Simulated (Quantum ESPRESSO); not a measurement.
# The (100) face of bcc K (6-atom slab): surface electronic structure, part 4 of 7

How far below the vacuum do the levels of the (100) face of bcc K (6-atom slab) lie, and where along the normal do they sit?

Quantum ESPRESSO 7.5; DFT, PBEsol, plane waves, ultrasoft GBRV pseudopotentials, scalar-relativistic.

So far, work function, upper face (eV): step 5 (planar potential and vacuum level) 2.26.

## (6) Projected DOS and spectra

projwfc.x splits the states by atom and shell, which the spectra need, since each shell has its own cross section.

The input, projwfc.in:

```
&projwfc
  prefix = 'pes'
  outdir = './tmp'
  filpdos = 'pes'
  ngauss = 0
  degauss = 0.01102
  DeltaE = 0.05
  Emin = -29.71
  Emax = 12.29
/
```

On the command line:

```
> OMP_NUM_THREADS=1 mpirun -n 4 projwfc.x -in projwfc.in > projwfc.out
```

Log:

```text
[banner, memory and clock lines left out]
Program PROJWFC v.7.5 starts

          URL

     ./tmp/pes.save/

     IMPORTANT: XC functional enforced from input :
     Exchange-correlation= PBESOL
                           (   1   4  10   8   0   0   0)
     Any further DFT definition will be discarded
     Please, verify this is what you really want

     negative rho (up, down):  1.989E-07 0.000E+00

     Gaussian broadening (read from input): ngauss,degauss=   0    0.011020

     Calling projwave ....
     one sub-group per band group will be used

     linear algebra parallelized on   4 procs

  Problem Sizes
  natomwfc =           48
  nx       =           24
  nbnd     =           50
  nkstot   =           15
  npwx     =         5190
  nkb      =          108

     Atomic states used for projection
     (read from pseudopotential files):

     state #   1: atom   1 (K  ), wfc  1 (l=0 m= 1)
     state #   2: atom   1 (K  ), wfc  2 (l=1 m= 1)
     state #   3: atom   1 (K  ), wfc  2 (l=1 m= 2)
     state #   4: atom   1 (K  ), wfc  2 (l=1 m= 3)
     state #   5: atom   1 (K  ), wfc  3 (l=0 m= 1)
     state #   6: atom   1 (K  ), wfc  4 (l=1 m= 1)
     state #   7: atom   1 (K  ), wfc  4 (l=1 m= 2)
     state #   8: atom   1 (K  ), wfc  4 (l=1 m= 3)
     state #   9: atom   2 (K  ), wfc  1 (l=0 m= 1)
     state #  10: atom   2 (K  ), wfc  2 (l=1 m= 1)
     state #  11: atom   2 (K  ), wfc  2 (l=1 m= 2)
     state #  12: atom   2 (K  ), wfc  2 (l=1 m= 3)
     state #  13: atom   2 (K  ), wfc  3 (l=0 m= 1)
     state #  14: atom   2 (K  ), wfc  4 (l=1 m= 1)
     state #  15: atom   2 (K  ), wfc  4 (l=1 m= 2)
     state #  16: atom   2 (K  ), wfc  4 (l=1 m= 3)
[...]
state #  41: atom   6 (K  ), wfc  1 (l=0 m= 1)
     state #  42: atom   6 (K  ), wfc  2 (l=1 m= 1)
     state #  43: atom   6 (K  ), wfc  2 (l=1 m= 2)
     state #  44: atom   6 (K  ), wfc  2 (l=1 m= 3)
     state #  45: atom   6 (K  ), wfc  3 (l=0 m= 1)
     state #  46: atom   6 (K  ), wfc  4 (l=1 m= 1)
     state #  47: atom   6 (K  ), wfc  4 (l=1 m= 2)
     state #  48: atom   6 (K  ), wfc  4 (l=1 m= 3)

 k =   0.0000000000  0.0000000000  0.0000000000
==== e(   1) =   -32.04462 eV ====
     psi = 0.484*[#   1]+0.484*[#  41]+0.011*[#  14]+0.011*[#  38]+0.003*[#  13]
          +0.003*[#  37]
    |psi|^2 = 1.000
==== e(   2) =   -32.04462 eV ====
     psi = 0.484*[#   1]+0.484*[#  41]+0.012*[#  14]+0.012*[#  38]+0.003*[#  13]
          +0.003*[#  37]
    |psi|^2 = 1.000
==== e(   3) =   -31.72894 eV ====
     psi = 0.472*[#  17]+0.472*[#  25]+0.012*[#  14]+0.012*[#  38]+0.008*[#  22]
          +0.008*[#  30]+0.004*[#  13]+0.004*[#  37]+0.003*[#   9]+0.003*[#  33]

    |psi|^2 = 1.000
==== e(   4) =   -31.72460 eV ====
     psi = 0.472*[#  17]+0.472*[#  25]+0.011*[#  22]+0.011*[#  30]+0.008*[#  21]
          +0.008*[#  29]+0.006*[#  14]+0.006*[#  38]+0.002*[#   9]+0.002*[#  33]
          +0.001*[#  13]+0.001*[#  37]
    |psi|^2 = 1.000
==== e(   5) =   -31.69666 eV ====
     psi = 0.475*[#   9]+0.475*[#  33]+0.007*[#  22]+0.007*[#  30]+0.007*[#   6]
          +0.007*[#  46]+0.004*[#  21]+0.004*[#  29]+0.003*[#   5]+0.003*[#  45]
          +0.002*[#  17]+0.002*[#  25]+0.002*[#  13]+0.002*[#  37]
    |psi|^2 = 1.000
==== e(   6) =   -31.69665 eV ====
     psi = 0.471*[#   9]+0.471*[#  33]+0.011*[#  22]+0.011*[#  30]+0.007*[#   6]
          +0.007*[#  46]+0.003*[#  17]+0.003*[#  25]+0.003*[#   5]+0.003*[#  45]
          +0.002*[#  13]+0.002*[#  37]+0.002*[#  21]+0.002*[#  29]
    |psi|^2 = 1.000
==== e(   7) =   -15.58914 eV ====
     psi = 0.497*[#   2]+0.497*[#  42]
    |psi|^2 = 1.000
==== e(   8) =   -15.58882 eV ====
     psi = 0.497*[#   2]+0.497*[#  42]
    |psi|^2 = 1.000
==== e(   9) =   -15.56190 eV ====
     psi = 0.247*[#   3]+0.247*[#   4]+0.247*[#  43]+0.247*[#  44]+0.002*[#   7]
          +0.002*[#   8]+0.002*[#  47]+0.002*[#  48]
    |psi|^2 = 1.000
==== e(  10) =   -15.56190 eV ====
     psi = 0.247*[#   3]+0.247*[#   4]+0.247*[#  43]+0.247*[#  44]+0.002*[#   7]
          +0.002*[#   8]+0.002*[#  47]+0.002*[#  48]
    |psi|^2 = 1.000
==== e(  11) =   -15.56186 eV ====
     psi = 0.247*[#   3]+0.247*[#   4]+0.247*[#  43]+0.247*[#  44]+0.002*[#   7]
          +0.002*[#   8]+0.002*[#  47]+0.002*[#  48]
    |psi|^2 = 1.000
==== e(  12) =   -15.56186 eV ====
     psi = 0.247*[#   3]+0.247*[#   4]+0.247*[#  43]+0.247*[#  44]+0.002*[#   7]
          +0.002*[#   8]+0.002*[#  47]+0.002*[#  48]
    |psi|^2 = 1.000
==== e(  13) =   -15.28062 eV ====
     psi = 0.470*[#  18]+0.470*[#  26]+0.028*[#  10]+0.028*[#  34]
    |psi|^2 = 1.000
==== e(  14) =   -15.27598 eV ====
     psi = 0.231*[#  19]+0.231*[#  20]+0.231*[#  27]+0.231*[#  28]+0.018*[#  11]
          +0.018*[#  12]+0.018*[#  35]+0.018*[#  36]
    |psi|^2 = 1.000
==== e(  15) =   -15.27598 eV ====
     psi = 0.231*[#  19]+0.231*[#  20]+0.231*[#  27]+0.231*[#  28]+0.018*[#  11]
          +0.018*[#  12]+0.018*[#  35]+0.018*[#  36]
    |psi|^2 = 1.000
==== e(  16) =   -15.26229 eV ====
     psi = 0.341*[#  18]+0.341*[#  26]+0.154*[#  10]+0.154*[#  34]+0.002*[#  14]
          +0.002*[#  21]+0.002*[#  29]+0.002*[#  38]+0.001*[#  13]+0.001*[#  37]

    |psi|^2 = 1.000
[...]
psi = 0.191*[#  19]+0.191*[#  20]+0.191*[#  27]+0.191*[#  28]+0.056*[#  11]
          +0.056*[#  12]+0.056*[#  35]+0.056*[#  36]+0.003*[#  23]+0.003*[#  24]
          +0.003*[#  31]+0.003*[#  32]
[...]
psi = 0.191*[#  19]+0.191*[#  20]+0.191*[#  27]+0.191*[#  28]+0.056*[#  11]
          +0.056*[#  12]+0.056*[#  35]+0.056*[#  36]+0.003*[#  23]+0.003*[#  24]
          +0.003*[#  31]+0.003*[#  32]
[...]
psi = 0.468*[#  10]+0.468*[#  34]+0.027*[#  18]+0.027*[#  26]+0.003*[#  21]
          +0.003*[#  29]+0.002*[#   5]+0.002*[#  45]
[...]
+0.004*[#  30]+0.002*[#   5]+0.002*[#  45]+0.001*[#   6]+0.001*[#  14]
          +0.001*[#  38]+0.001*[#  46]
[...]
+0.017*[#  20]+0.017*[#  27]+0.017*[#  28]+0.003*[#  15]+0.003*[#  16]
          +0.003*[#  39]+0.003*[#  40]
[...]
+0.017*[#  20]+0.017*[#  27]+0.017*[#  28]+0.003*[#  15]+0.003*[#  16]
          +0.003*[#  39]+0.003*[#  40]
[...]
+0.053*[#  20]+0.053*[#  27]+0.053*[#  28]+0.003*[#  15]+0.003*[#  16]
          +0.003*[#  39]+0.003*[#  40]+0.003*[#  23]+0.003*[#  24]+0.003*[#  31]
          +0.003*[#  32]
[...]
+0.053*[#  20]+0.053*[#  27]+0.053*[#  28]+0.003*[#  15]+0.003*[#  16]
          +0.003*[#  39]+0.003*[#  40]+0.003*[#  23]+0.003*[#  24]+0.003*[#  31]
          +0.003*[#  32]
[...]
+0.001*[#  13]+0.001*[#  37]
[...]
+0.002*[#  13]+0.002*[#  17]+0.002*[#  25]+0.002*[#  37]
[...]
+0.002*[#   5]+0.002*[#  45]+0.002*[#  21]+0.002*[#  29]
[...]
psi = 0.496*[#   2]+0.496*[#  42]
[...]
psi = 0.496*[#   2]+0.496*[#  42]
[...]
psi = 0.248*[#   3]+0.248*[#   4]+0.248*[#  43]+0.248*[#  44]
[...]
psi = 0.248*[#   3]+0.248*[#   4]+0.248*[#  43]+0.248*[#  44]
[...]
+0.002*[#   8]+0.002*[#  47]+0.002*[#  48]
[...]
+0.002*[#   8]+0.002*[#  47]+0.002*[#  48]
[...]
+0.008*[#  35]+0.008*[#  36]
[...]
+0.008*[#  35]+0.008*[#  36]+0.001*[#  14]+0.001*[#  38]
[...]
+0.017*[#  12]+0.017*[#  35]+0.017*[#  36]
[...]
+0.026*[#  35]+0.026*[#  36]+0.002*[#  21]+0.002*[#  29]
[...]
+0.001*[#  32]
[...]
+0.014*[#  27]+0.014*[#  28]+0.002*[#  21]+0.002*[#  29]
[...]
+0.002*[#  30]+0.001*[#   6]+0.001*[#  46]
[...]
+0.002*[#  32]
[...]
+0.002*[#  37]
[...]
+0.002*[#  39]+0.002*[#  40]+0.002*[#  22]+0.002*[#  30]
[...]
+0.003*[#  15]+0.003*[#  16]+0.003*[#  39]+0.003*[#  40]
[...]
+0.002*[#  22]+0.002*[#  30]+0.002*[#  13]+0.002*[#  37]
[...]
+0.001*[#  23]+0.001*[#  24]+0.001*[#  31]+0.001*[#  32]
[...]
+0.002*[#  41]
[...]
psi = 0.035*[#   7]+0.035*[#   8]+0.035*[#  47]+0.035*[#  48]
[...]
k =   0.0000000000  0.2500000000  0.0000000000
[...]
+0.001*[#  33]
[...]
psi = 0.496*[#   2]+0.496*[#  42]
[...]
psi = 0.496*[#   2]+0.496*[#  42]
[...]
+0.002*[#  38]
[...]
+0.002*[#  38]
[...]
+0.001*[#  46]
[...]
+0.001*[#  46]
[...]
+0.011*[#  27]+0.011*[#  28]+0.005*[#  22]+0.005*[#  30]
[...]
+0.005*[#  32]+0.002*[#   1]+0.002*[#  41]+0.001*[#  17]
[...]
+0.002*[#  22]+0.002*[#  30]+0.001*[#  10]+0.001*[#  34]
[...]
+0.002*[#   7]+0.002*[#   8]+0.002*[#  47]+0.002*[#  48]
[...]
k =   0.0000000000  0.3750000000  0.0000000000
[...]
k =   0.0000000000 -0.5000000000  0.0000000000
[...]
k =   0.1250000000  0.1250000000  0.0000000000
[...]
psi = 0.496*[#   2]+0.496*[#  42]
[...]
psi = 0.496*[#   2]+0.496*[#  42]
[...]
psi = 0.248*[#   3]+0.248*[#   4]+0.248*[#  43]+0.248*[#  44]
[...]
psi = 0.248*[#   3]+0.248*[#   4]+0.248*[#  43]+0.248*[#  44]
[...]
k =   0.1250000000  0.2500000000  0.0000000000
[...]
psi = 0.496*[#   2]+0.496*[#  42]
[...]
psi = 0.496*[#   2]+0.496*[#  42]
[...]
psi = 0.161*[#  21]+0.161*[#  29]+0.106*[#  13]+0.106*[#  37]
[... cut ...]
[...]
+0.005*[#   6]+0.005*[#  46]+0.001*[#   5]+0.001*[#  45]
[...]
k =   0.2500000000  0.2500000000  0.0000000000
[...]
+0.002*[#  39]+0.002*[#  40]+0.002*[#  22]+0.002*[#  30]
[...]
psi = 0.496*[#   2]+0.496*[#  42]
[...]
psi = 0.496*[#   2]+0.496*[#  42]
[...]
psi = 0.248*[#   3]+0.248*[#   4]+0.248*[#  43]+0.248*[#  44]
[...]
psi = 0.249*[#   3]+0.249*[#   4]+0.249*[#  43]+0.249*[#  44]
[...]
+0.001*[#  30]
[...]
+0.001*[#  37]
[...]
+0.024*[#  35]+0.024*[#  36]+0.001*[#  21]+0.001*[#  29]
[...]
+0.072*[#  12]+0.072*[#  35]+0.072*[#  36]
[...]
+0.003*[#  18]+0.003*[#  26]+0.001*[#   6]+0.001*[#  46]
[...]
+0.001*[#  32]
[...]
+0.022*[#  20]+0.022*[#  27]+0.022*[#  28]
[...]
+0.001*[#  14]+0.001*[#  38]
[...]
+0.001*[#  24]+0.001*[#  31]+0.001*[#  32]
[...]
+0.002*[#  31]+0.002*[#  32]
[...]
+0.004*[#  33]
[...]
+0.005*[#  33]+0.003*[#   1]+0.003*[#  41]
[...]
+0.002*[#  41]+0.002*[#  10]+0.002*[#  34]
[...]
+0.001*[#  18]+0.001*[#  26]+0.001*[#  34]
[...]
+0.001*[#  26]
[...]
+0.001*[#  28]
[...]
+0.005*[#   5]+0.005*[#  45]+0.005*[#  22]+0.005*[#  30]
[...]
+0.026*[#  31]+0.026*[#  32]
[...]
+0.006*[#  23]+0.006*[#  24]+0.006*[#  31]+0.006*[#  32]
[...]
+0.039*[#  39]+0.039*[#  40]
[...]
+0.002*[#  40]+0.001*[#   1]+0.001*[#  41]
[...]
+0.010*[#  39]+0.010*[#  40]
[...]
+0.010*[#  21]+0.010*[#  29]
[...]
+0.002*[#  25]+0.002*[#  33]+0.001*[#   1]+0.001*[#  41]
[...]
psi = 0.082*[#   7]+0.082*[#   8]+0.082*[#  47]+0.082*[#  48]+0.067*[#  15]
[...]
+0.011*[#  31]+0.011*[#  32]
[...]
psi = 0.090*[#  22]+0.090*[#  30]+0.045*[#   6]+0.045*[#  46]+0.027*[#  15]
[...]
+0.001*[#  26]
    |psi|^2 = 0.463
==== e(  42) =     3.21600 eV ====
     psi = 0.034*[#  21]+0.034*[#  29]+0.029*[#  15]+0.029*[#  16]+0.029*[#  39]
[...]
+0.001*[#  45]
    |psi|^2 = 0.392
==== e(  43) =     3.41491 eV ====
     psi = 0.060*[#  13]+0.060*[#  37]+0.041*[#  21]+0.041*[#  29]+0.029*[#   5]
[...]
+0.001*[#   7]+0.001*[#   8]+0.001*[#  47]+0.001*[#  48]
    |psi|^2 = 0.377
==== e(  44) =     3.49645 eV ====
     psi = 0.041*[#   6]+0.041*[#  46]+0.039*[#  14]+0.039*[#  38]+0.037*[#  22]
[...]
+0.003*[#  31]+0.003*[#  32]+0.003*[#   5]+0.003*[#  45]+0.002*[#   7]
          +0.002*[#   8]+0.002*[#  47]+0.002*[#  48]
    |psi|^2 = 0.271
==== e(  45) =     3.55020 eV ====
     psi = 0.037*[#   7]+0.037*[#   8]+0.037*[#  47]+0.037*[#  48]+0.027*[#  23]
          +0.027*[#  24]+0.027*[#  31]+0.027*[#  32]+0.026*[#  15]+0.026*[#  16]
          +0.026*[#  39]+0.026*[#  40]
    |psi|^2 = 0.363
==== e(  46) =     3.82201 eV ====
     psi = 0.008*[#   7]+0.008*[#   8]+0.008*[#  47]+0.008*[#  48]
    |psi|^2 = 0.037
==== e(  47) =     4.17417 eV ====
     psi = 0.046*[#   7]+0.046*[#   8]+0.046*[#  47]+0.046*[#  48]+0.036*[#  13]
          +0.036*[#  37]+0.032*[#  14]+0.032*[#  38]+0.031*[#   6]+0.031*[#  46]
          +0.020*[#   5]+0.020*[#  45]+0.003*[#   9]+0.003*[#  15]+0.003*[#  16]
          +0.003*[#  33]+0.003*[#  39]+0.003*[#  40]+0.002*[#  22]+0.002*[#  30]

    |psi|^2 = 0.450
==== e(  48) =     4.24553 eV ====
     psi = 0.049*[#   7]+0.049*[#   8]+0.049*[#  47]+0.049*[#  48]+0.041*[#   5]
          +0.041*[#  45]+0.023*[#  13]+0.023*[#  37]+0.021*[#  14]+0.021*[#  38]
          +0.020*[#   6]+0.020*[#  46]+0.008*[#  21]+0.008*[#  29]+0.006*[#  15]
          +0.006*[#  16]+0.006*[#  39]+0.006*[#  40]+0.002*[#   9]+0.002*[#  33]

    |psi|^2 = 0.462
==== e(  49) =     4.74380 eV ====
     psi = 0.004*[#   5]+0.004*[#  45]+0.004*[#  14]+0.00
```

Run time: 1.7 s. Hardware: 4 MPI ranks of Intel Xeon 6975P-C (Granite Rapids), shared host; 6.3 s of CPU time.

This step gave:

| Quantity | Value |
| --- | --- |
| zero of energy | Fermi level |
| share of occupied states in no projected shell | 0.0015 of the occupied states in the window |
| DOS at the Fermi level | 4.635 states/eV/cell |

The DOS has structure finer than the step of the table below, so its rows give means over 1 eV, whole bins alone (the curve runs from -17.9 to 3.73 eV). Peaks (eV: height): total -15.6: 82.8, 3.2: 17.6; K 4p 1.0: 7.15, 1.6: 7.47, 2.2: 7.24, 2.7: 5.95; K 4s -0.9: 1.71, -0.3: 2.00, 0.4: 2.16, 2.2: 1.70; K 3p -15.6: 81.7.

Table of DOS by E, zero at the Fermi level; means over each step; values in states/eV/cell:

```
E (eV)  total    K 4p    K 4s  K 3p
   -17      0       0       0     0
   -16   26.7   0.231  0.0291  26.5
   -15   9.25  0.0972  0.0115  9.15
   -14      0       0       0     0
   -13      0       0       0     0
   -12      0       0       0     0
   -11      0       0       0     0
   -10      0       0       0     0
    -9      0       0       0     0
    -8      0       0       0     0
    -7      0       0       0     0
    -6      0       0       0     0
    -5      0       0       0     0
    -4      0       0       0     0
    -3      0       0  1.5e-5     0
    -2  0.858   0.229   0.628     0
    -1   2.92    1.45    1.45     0
     0   5.14    3.16    1.84     0
     1   7.69    5.70    1.29     0
     2   10.5    6.14    1.35     0
     3   13.7    4.68    1.33     0
```

Sums over each group's atoms; a table of it gives point samples, which can step over narrow peaks. The DOS of the group by E, zero at the Fermi level; 7 of 12 lines; values in states/eV:

```
E (eV)  other layers: K 4p  other layers: K 4s  layer 2: K 4p  layer 3: K 4p  layer 1: K 4p  layer 1: K 4s  layer 2: K 4s
   -17                   0                   0              0              0              0              0              0
   -16              0.0644             0.00812         0.0325        0.00741         0.0246        0.00247        0.00502
   -15              3.4e-5              3.3e-6         1.1e-5         1.6e-5         6.8e-6         1.4e-6         6.2e-7
   -14                   0                   0              0              0              0              0              0
   -13                   0                   0              0              0              0              0              0
   -12                   0                   0              0              0              0              0              0
   -11                   0                   0              0              0              0              0              0
   -10                   0                   0              0              0              0              0              0
    -9                   0                   0              0              0              0              0              0
    -8                   0                   0              0              0              0              0              0
    -7                   0                   0              0              0              0              0              0
    -6                   0                   0              0              0              0              0              0
    -5                   0                   0              0              0              0              0              0
    -4                   0                   0              0              0              0              0              0
    -3                   0                   0              0              0              0              0              0
    -2              0.0700               0.340         0.0243         0.0286         0.0171         0.0522          0.118
    -1               0.712               0.732          0.314          0.252          0.147          0.295          0.224
     0                1.43               0.814          0.538          0.456          0.440          0.375          0.218
     1                3.47               0.712          0.992           1.07           1.41          0.289          0.227
     2                2.83               0.591          0.839          0.850           1.14          0.178          0.204
     3                1.97               0.620          0.655          0.541          0.770          0.199          0.220
```

Simulated valence spectra by photon energy, shown to 13 eV, since a deeper line would dwarf them at some energies; the 100 % can be that line's tail at the edge; this run's widths, added to any smearing of the DOS itself: Gaussian 0.1 eV, Lorentzian 0.2 eV plus 0.03 an eV of depth. Intensity against binding energy, zero at the Fermi level; values in % of the maximum within 13 eV:

```
binding energy (eV)  21.2 eV  40.8 eV  1486.7 eV  5414.7 eV
               -1.0     2.24     4.00       3.49       4.58
               -0.5     5.62     6.22       5.06       8.01
                0.0     53.8     35.9       24.9       53.2
                0.5     91.4     57.3       41.6       93.4
                1.0     78.6     50.4       37.5       86.9
                1.5     56.4     36.3       29.2       69.0
                2.0     27.2     18.6       16.9       38.3
                2.5     4.70     6.85       6.27       9.44
                3.0     1.86     5.65       5.25       6.18
                3.5     1.07     5.59       5.26       5.58
                4.0    0.709     5.81       5.51       5.55
                4.5    0.508     6.19       5.90       5.75
                5.0    0.384     6.68       6.38       6.11
                5.5    0.301     7.28       6.97       6.59
                6.0    0.242     8.00       7.67       7.19
                6.5    0.199     8.85       8.51       7.92
                7.0    0.167     9.86       9.49       8.80
                7.5    0.142     11.1       10.7       9.87
                8.0    0.122     12.5       12.1       11.2
                8.5    0.107     14.3       13.8       12.7
                9.0   0.0936     16.5       16.0       14.7
                9.5   0.0829     19.2       18.7       17.1
               10.0   0.0739     22.7       22.1       20.3
               10.5   0.0663     27.3       26.6       24.4
               11.0   0.0599     33.3       32.6       29.9
               11.5        -     41.7       40.9       37.5
               12.0        -     53.6       52.9       48.5
               12.5        -     71.6       71.0       65.1
```

Maxima picked by a test of local sharpness, so broad peaks and shoulders can be missing; peaks within 0.45 eV of a curve's cut are left out. Valence peaks, by row:

```csv
photon energy (eV),binding energy (eV),height (% of the maximum within 13 eV),main shell,its share (%)
21.2,0.2975,100,K 4s,67.26
40.8,15.75,5170,K 3p,99.96
40.8,0.7975,54.62,K 4s,75.48
40.8,0.2975,63.8,K 4s,71.96
1487,15.6,5019,K 3p,99.96
1487,0.7975,39.68,K 4s,74.58
1487,0.3475,44.61,K 4s,71.87
5415,15.6,4610,K 3p,99.94
5415,0.8475,91.18,K 4s,89.98
5415,0.3475,100,K 4s,88.44
```

Table of broadened DOS, unweighted empty DOS by E, zero at the Fermi level; read off at these points:

E (eV), broadened DOS, unweighted empty DOS (states/eV/cell) and a bar:
```
    -0.97        0.0 
    -0.87        0.0 
    -0.67        0.0 
    -0.57        0.0 
    -0.37        0.2 
    -0.27        0.5 #
    -0.17        1.1 ##
     0.03        2.9 ######
     0.13        4.0 ########
     0.33        5.6 ############
     0.43        6.0 ############
     0.63        6.4 #############
     0.73        6.7 ##############
     0.83        7.2 ###############
     1.03        8.2 #################
     1.13        8.5 ##################
     1.33        8.9 ###################
     1.43        9.3 ###################
     1.53        9.7 ####################
     1.73       10.4 ######################
     1.83       10.5 ######################
     2.03       10.7 ######################
     2.13       10.7 ######################
     2.33       10.5 ######################
     2.43       10.6 ######################
     2.53       10.9 #######################
     2.73       12.1 #########################
     2.83       12.7 ##########################
     3.03       13.8 #############################
     3.13       14.4 ##############################
```

The spectra weight each projected shell by its atomic cross section (Dirac–Hartree–Slater) and angular factor, for linear light with the analyser at 54.7° from the polarisation. Broadening, on top of any smearing of the DOS itself: a Gaussian of 0.1 eV and a Lorentzian of 0.2 eV plus 0.03 times the binding energy (full widths), Fermi edge at 300 K. Each atom is damped by exp[−depth/(λ cos θ)], θ = 45° from the normal, λ from the universal curve. Curves are cut 10 eV under the photon energy, above any shell that the free atom's threshold puts out of reach, or at the lower edge of the window: 11.2 eV at 21.2 eV, 17.9 eV at 40.8 eV, 17.9 eV at 1486.7 eV and 17.9 eV at 5414.7 eV. Dipole terms alone, which is rough above 3 keV; no background, satellites or final-state effects.

How the area divides among the shells (%):

```csv
shell,21.2 eV,40.8 eV,1486.7 eV,5414.7 eV
K 4s,74.0,1.2,0.9,2.7
K 3p,0.0,98.5,98.9,97.1
K 4p,26.0,0.3,0.2,0.2
```

At the Fermi level the DOS is 4.63 states/eV a cell, and on the broadened curves K 4p holds 62 % of the total there.

(Part 4 of 7 ends here.)

[Logs are printed without paths, hosts, clocks, repeated set-up lines and the standing remarks that a program may print on its own settings, such as how far it seeks lower states.]

[Hosts, paths, dates, database ids (printed as entryN), source tags and the programs' standing remarks are cut or masked in the printed files.]

[Maps of the electrostatic potential energy from the unnamed code leave out the sawtooth potential of an applied field or a dipole correction, so their vacuum need not be flat; work functions include it.]
